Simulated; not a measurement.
# A failed many-body run on SnPHO3 (Cc)

What is wrong with this input for SnPHO3 (Cc)?

Method: G0W0 on PBE, plane waves, PAW; PAW set soft_1.

### Step 1. The starting structure

Symmetry: Cc, No. 9, monoclinic system. The conventional cell has a = 7.076 Å, b = 12.347 Å, c = 4.682 Å, α = 90.00°, β = 120.93°, γ = 90.00°. Nearest to Sn lie 3 O at 2.17 to 2.24 Å. Nearest to H lie 1 P at 1.41 Å. Nearest to P lie 1 H at 1.41 Å and 3 O at 1.54 to 1.55 Å. O has 1 P at 1.54 Å and 1 Sn at 2.24 Å nearest. O has 1 P at 1.54 Å and 1 Sn at 2.17 Å nearest. Nearest to O lie 1 P at 1.55 Å and 1 Sn at 2.19 Å. Farther neighbours and most contacts between anions are not listed.

Geometry: measured cell, ions relaxed with PBE. The runs that relaxed it are not among those shown.

### Step 2. First try

The input, input.yaml:

```yaml
crystal:
  lattice:
    - [3.53785, -6.1734, 0.0]
    - [3.53785, 6.1734, 0.0]
    - [-2.4064519505, 0.0, 4.0161146174]
  atoms:
    - { symbol: Sn, position: [0.0346348397, 0.7576168482, 0.9413116492] }
    - { symbol: Sn, position: [0.7576168482, 0.0346348397, 0.4413116492] }
    - { symbol: H, position: [0.4125363365, 0.3019608886, 0.896928282] }
    - { symbol: H, position: [0.3019608886, 0.4125363365, 0.396928282] }
    - { symbol: P, position: [0.6386177545, 0.3656956079, 0.108934328] }
    - { symbol: P, position: [0.3656956079, 0.6386177545, 0.608934328] }
    - { symbol: O, position: [0.762687513, 0.6070401173, 0.4190579079] }
    - { symbol: O, position: [0.6070401173, 0.762687513, 0.9190579079] }
    - { symbol: O, position: [0.5656347291, 0.1431609431, 0.173991049] }
    - { symbol: O, position: [0.1431609431, 0.5656347291, 0.673991049] }
    - { symbol: O, position: [0.7922713772, 0.3988630448, 0.916646784] }
    - { symbol: O, position: [0.3988630448, 0.7922713772, 0.416646784] }
kpoints:
  mp_grid: { grid: [2, 2, 4] }
hamiltonian:
  xc: pbe
  pseudopotentials: { kind: paw, paw: { folder: soft_1 } }
scf:
  occupations: { method: fermi_dirac, width: 1.0 }
gw:
  n_empty_bands: 185
  ecut_chi: 60
  qp_bands: [v4, c4]
  qp_kpoints: band_edges
  screening: { model: contour_deformation }
```

Started as:

```
$ dft run input.yaml --threads 2 --pin off --max-ram 92160MiB --backend cuda --events-out ev --progress --plain --runs-dir out --devices 1 --max-vram 13GiB
```

Numbers of over 12 decimals in the logs are rounded to 6 here.

What it wrote:

```text
band count auto-derived: 73 (N_el = 76.0; filled up to band 38; 50 by the electrons, moments and atoms)
GPUs: using 1 of 1 available (devices: 1).
Engine: dft, x86_64-unknown-linux-gnu
Pseudopotentials: kind: paw
Pseudopotential: Sn, paw, valence charge 14, recommended cutoff 420 eV (normal), soft_1/Sn.paw
Pseudopotential: H, paw, valence charge 1, recommended cutoff 420 eV (normal), soft_1/H.paw
Pseudopotential: P, paw, valence charge 5, recommended cutoff 420 eV (normal), soft_1/P.paw
Pseudopotential: O, paw, valence charge 6, recommended cutoff 420 eV (normal), soft_1/O.paw
Functional definition: PBE
  parameter kappa = 0.804
  parameter beta = 0.066725
  exchange = pbe_x(kappa = kappa, mu = beta*pi^2/3)
  correlation = pbe_c(beta = beta)
device memory: the entry about to start is reckoned to put 2.9 GiB on a device that reports 47.5 GiB free (of which the cap on the GPU budget leaves the run 13.0 GiB)
GPU FFT provider: cuFFT
GPU libraries: cuBLAS 13.8.2, cuFFT 12.4.0, cuSOLVER 12.3.4
Crystal: 12 atoms, lattice volume = 175.428 Å³
Basis set: ecut = 420 eV, 3423 PW (Γ)
Bands: 73, of which v1, the nominal top of the filled ones, is band 38 counted from 1 (37 counted from 0)
Symmetry: 2 space group operations
Space group: Cc (ITA 9), of the structure as read, at distance tolerance 5.6e-5 Å
k-points: 9 of 16 (time reversal used)
Non-local potential: Sn, projectors of the file, l = 0: 2, l = 1: 2, l = 2: 2, l = 3: 1
Non-local potential: H, projectors of the file, l = 0: 2, l = 1: 1
Non-local potential: P, projectors of the file, l = 0: 2, l = 1: 2, l = 2: 1
Non-local potential: O, projectors of the file, l = 0: 2, l = 1: 2, l = 2: 1
PAW form: soft (Blöchl's): semilocal exchange-correlation on the pseudo side does not see the compensation charge
PAW one-centre angular grid: Sn, 590 points (default); XC on 64 Gauss nodes
PAW one-centre angular grid: H, 110 points (default); XC on 64 Gauss nodes
PAW one-centre angular grid: P, 110 points (default); XC on 64 Gauss nodes
PAW one-centre angular grid: O, 110 points (default); XC on 64 Gauss nodes
Initial density: superposition of atomic densities (chi_scale 0.1, normalization cell, long waves kept (reshape's long-wave potential 0.29 eV rms))
Initial wavefunctions: pseudopotential atomic-orbital guess
GPU buffer pool allocated for 73728 grid points (all kernels)
GPU transforms: local potential and band sums: pruned to the plane-wave sphere, on 48×48×32
Functional: x = pbe(κ = 0.804, μ = 0.219515), c = pbe(β = 0.066725)
SCF iter   1: F=—  HF=-17003.646541 eV  |F-HF|=—  |Δ(HF+E_count)|=         —  Δρ=7.39e-2  dr2=9.07e0  ethr=3.10e-3  ⟨swp⟩=11.0  Hψ=3898  notcnv=0
preconditioner: auto → LDOS  [insulator: Δε(μ)=3.884 eV  Ē_g=22.727 eV  σ=1.000 eV  W_gap=0.75  n_scr=42 (ndim 8)  ℏωp=24.4 eV  f_vac=0.044  D(μ)=1.19/eV (n_scr^D=2)  ε∞_Penn≈2.2  β→1.0]
SCF iter   2: F=—  HF=-17002.700756 eV  |F-HF|=—  |Δ(HF+E_count)|=   9.46e-1  Δρ=5.69e-2  dr2=5.22e0  ethr=3.10e-3  ⟨swp⟩=3.0  Hψ=1471  notcnv=0
SCF iter   3: F=—  HF=-17000.924378 eV  |F-HF|=—  |Δ(HF+E_count)|=    1.78e0  Δρ=1.05e-2  dr2=1.97e-1  ethr=3.10e-3  ⟨swp⟩=2.0  Hψ=1132  notcnv=0
SCF iter   4: F=—  HF=-17000.876687 eV  |F-HF|=—  |Δ(HF+E_count)|=   4.77e-2  Δρ=1.58e-3  dr2=4.62e-3  ethr=2.59e-4  ⟨swp⟩=2.7  Hψ=1073  notcnv=0
SCF iter   5: F=—  HF=-17000.875740 eV  |F-HF|=—  |Δ(HF+E_count)|=   9.48e-4  Δρ=3.37e-4  dr2=1.83e-4  ethr=6.08e-6  ⟨swp⟩=2.1  Hψ=1125  notcnv=0
SCF iter   6: F=—  HF=-17000.875922 eV  |F-HF|=—  |Δ(HF+E_count)|=   1.82e-4  Δρ=8.79e-5  dr2=1.39e-5  ethr=2.41e-7  ⟨swp⟩=3.0  Hψ=1447  notcnv=0
SCF iter   7: F=—  HF=-17000.875932 eV  |F-HF|=—  |Δ(HF+E_count)|=   9.96e-6  Δρ=2.78e-5  dr2=1.83e-6  ethr=1.83e-8  ⟨swp⟩=2.0  Hψ=1119  notcnv=0
SCF iter   8: F=-17000.875932 eV  HF=-17000.875932 eV  |F-HF|=4.48e-8  |Δ(HF+E_count)|=   2.66e-7  Δρ=6.43e-6  dr2=6.81e-8  ethr=1.32e-10  ⟨swp⟩=6.8  Hψ=3250  notcnv=0
SCF 1 converged in 8 iterations: F = -17000.875932 eV  dr2 = 6.81e-8
[...]
device memory: the entry about to start is reckoned to put 3.6 GiB on a device that reports 47.4 GiB free (of which the cap on the GPU budget leaves the run 13.0 GiB)
NSCF: frozen V_eff on 9 k-points
[...]
device memory: the entry about to start is reckoned to put 3.2 GiB on a device that reports 47.4 GiB free (of which the cap on the GPU budget leaves the run 13.0 GiB)
NSCF: frozen V_eff on 9 k-points
SCF converged after 8 iterations
Free energy (F): -17000.875932 eV
Harris-Foulkes:  -17000.875932 eV  (|F-HF|=4.48e-8)
Internal energy: -16995.781475 eV  (E = F + TS)
E sigma→0 (E₀):  -16998.328704 eV
Entropy (-TS):   -5.094457 eV (-424.538 meV/atom)
Fermi energy:    6.331752 eV
--- Per-component energies (eV) ---
  E_band       = -469.875963
  E_kinetic    = 1533.887778
  E_local      = -6084.833540  (includes V_loc(G=0)·N_el)
  E_nonlocal   = 666.174722
  E_hartree    = 2596.817736
  E_xc         = -847.664807
  E_vxc        = -856.513996  (∫ρ·V_xc dr)
  E_paw        = -10831.773279  (= ΣΔE_a)
  E_vpaw       = -922.219222  (= ΣTr[D̂ρ^β])
  E_aug_tail   = 0.003091  (compensation charges beyond the density's cutoff)
  E_ewald      = -4028.393175
  E_smearing   = -5.094457  (= −TS)
  E_closure    = -0.000000  (closes the sum)
  Σ components = -17000.875932   (vs F -17000.875932, Δ=0.00e0)
--- Band table (eV; the first three rows and the last of 9) ---
  k-point 0: bands = [... 34 lower, 2.6371, 2.6967, 3.6240, 4.4911, 8.3015, 9.5168, 9.6362, 9.7978, ... 31 higher]
  k-point 1: bands = [... 34 lower, 2.5908, 2.9562, 3.4582, 4.2007, 8.2965, 8.9549, 9.5816, 10.1439, ... 31 higher]
  k-point 2: bands = [... 34 lower, 2.9777, 2.9777, 3.6499, 3.6499, 8.1183, 8.1183, 9.9999, 9.9999, ... 31 higher]
  k-point 8: bands = [... 34 lower, 2.9874, 2.9874, 3.7024, 3.7024, 8.1703, 8.1703, 9.5141, 9.5141, ... 31 higher]
```

Run time: 7.8 s. Hardware: 1 × NVIDIA H100 80GB HBM3 (shared by 6 runs) with 2 threads of AMD EPYC 7R13 (Zen 3), shared host; peak memory 1.1 GiB.

Q: What is the fault?

The self-consistent loop converged; the step after it was not made.

The fault: smeared occupations of electronvolts. A wide smearing fills conduction states and empties valence ones, so the start is no longer the insulator.

### Step 3. A better input

G0W0 replaces the xc potential by the self-energy, built once from these orbitals. Only a window of levels is corrected, while the sums run over the empty bands that the input names. This step takes PAW set soft_1 files.

Changes to input.yaml since step 2:

```diff
@@ -19,3 +19,3 @@
 kpoints:
-  mp_grid: { grid: [2, 2, 4] }
+  mp_grid: { grid: [4, 4, 4] }
 hamiltonian:
@@ -24,6 +24,6 @@
 scf:
-  occupations: { method: fermi_dirac, width: 1.0 }
+  occupations: { method: fixed }
 gw:
-  n_empty_bands: 185
-  ecut_chi: 60
+  n_empty_bands: 731
+  ecut_chi: 150.0
   qp_bands: [v4, c4]
```

What it wrote:

```text
GPUs: using 1 of 1 available (devices: 1).
[...]
GPU FFT provider: cuFFT
GPU libraries: cuBLAS 13.8.2, cuFFT 12.4.0, cuSOLVER 12.3.4
Crystal: 12 atoms, lattice volume = 175.428 Å³
Basis set: ecut = 420 eV, 3423 PW (Γ)
Bands: 50, of which v1, the nominal top of the filled ones, is band 38 counted from 1 (37 counted from 0)
Symmetry: 2 space group operations
[...]
k-points: 24 of 64 (time reversal used)
[...]
GPU buffer pool allocated for 73728 grid points (all kernels)
[...]
SCF iter   1: F=—  HF=-17002.349933 eV  |F-HF|=—  |Δ(HF+E_count)|=         —  Δρ=7.79e-2  dr2=9.50e0  ethr=3.10e-3  ⟨swp⟩=5.0  Hψ=4800  notcnv=0  defer=203
[...]
SCF iter  11: F=-16999.569346 eV  HF=-16999.569346 eV  |F-HF|=7.22e-9  |Δ(HF+E_count)|=   2.80e-8  Δρ=2.30e-6  dr2=9.56e-9  ethr=1.32e-10  ⟨swp⟩=14.8  Hψ=5716  notcnv=0
SCF 1 converged in 11 iterations: F = -16999.569346 eV  dr2 = 9.56e-9
[...]
0    35      2.7981   -24.4692     4.0779   -19.1708  0.7585     1.5529     1.5775  root
     0    36      2.8928   -25.4906     4.5432   -19.7910  0.7493     1.7128     1.7363  root
     0    37      3.7138   -21.8474     2.7789   -17.8577  0.7774     2.4828     2.5030  root
     0    38      4.5507   -20.4365     1.7852   -17.5608  0.7902     3.4472     3.4602  root
     0    39      8.3248    -7.7435    -3.5582   -11.9602  0.8225     8.9877     8.9833  root
     0    40      9.5651    -9.4271    -3.7325   -13.9838  0.8058    10.3976    10.3893  root
     0    41      9.6374    -7.0428    -3.9243   -11.6811  0.8148    10.3579    10.3514  root
     0    42      9.8447    -8.6696    -3.8520   -13.3346  0.8057    10.6663    10.6577  root
[...]
23    39      8.2019    -7.5886    -3.3792   -11.5547  0.8212     8.7922     8.7887  root
    23    40      8.2019    -7.5886    -3.3792   -11.5547  0.8212     8.7922     8.7887  root
    23    41      9.5548    -8.3679    -3.8073   -12.9726  0.8115    10.3600    10.3522  root
    23    42      9.5548    -8.3679    -3.8073   -12.9726  0.8115    10.3600    10.3522  root
[key lines of the parts left out:]
SCF converged after 11 iterations
Free energy (F): -16999.569346 eV
Fermi energy:    4.550727 eV
```

The job ended after 2.9 min (1 × NVIDIA H100 80GB HBM3 (shared by 6 runs) with 2 threads; peak memory 4.3 GiB).

This step gave:

```yaml
bands_summed: 769
rpa_eps_infinity_on_this_mesh_eigenvalues: 3.254, 3.359, 3.415
plane_waves_in_the_screening_matrix: 727
q_points_in_the_mesh: 64
g0w0_gap_on_the_mesh: 5.276 eV
k_of_the_valence_top: 0, 0, 0
k_of_the_conduction_bottom: 0, 0, -0.5
starting_gap_on_the_mesh: 3.596 eV
z_at_the_valence_top: 0.7902
z_at_the_conduction_bottom: 0.8199
least_direct_g0w0_gap_on_the_computed_points: 5.523 eV
```

The gap on the mesh goes from 3.60 eV to 5.28 eV, a correction of +1.68 eV. Between the two edge states, bare exchange in place of the xc potential would open the gap by 6.86 eV, and correlation takes back 5.18 eV.

### Step 4. Results

* first try: the many-body step was refused after 7.8 s
* better run: G0W0 gap on the mesh 5.28 eV (4×4×4 mesh, 731 empty bands, screening to 150 eV, PAW set soft_1 files)

**Reading.** The second run differs in: mesh, empty bands, screening cutoff (eV) and smearing (eV). Bands and cutoff are finite, so the gap is not at the basis limit. The miss can reach some tenths of an eV and take either sign; the mesh is an error of its own. The many-body steps are scalar-relativistic: spin-orbit coupling is not in them.

[Paths, hosts, dates, memory and timing lines, banners, echoed tables and standing remarks are left out of the program output.]

[Logs are printed without paths, hosts, clocks, repeated set-up lines and the standing remarks that a program may print on its own settings, such as how far it seeks lower states.]

[Runs of the session that timed out or met a known fault of the program may be left out.]

[Cells called generated may have been cut or substituted from an entry of the Crystallography Open Database or the Materials Project.]

[Hosts, paths, dates, database ids (printed as entryN), source tags and the programs' standing remarks are cut or masked in the printed files.]
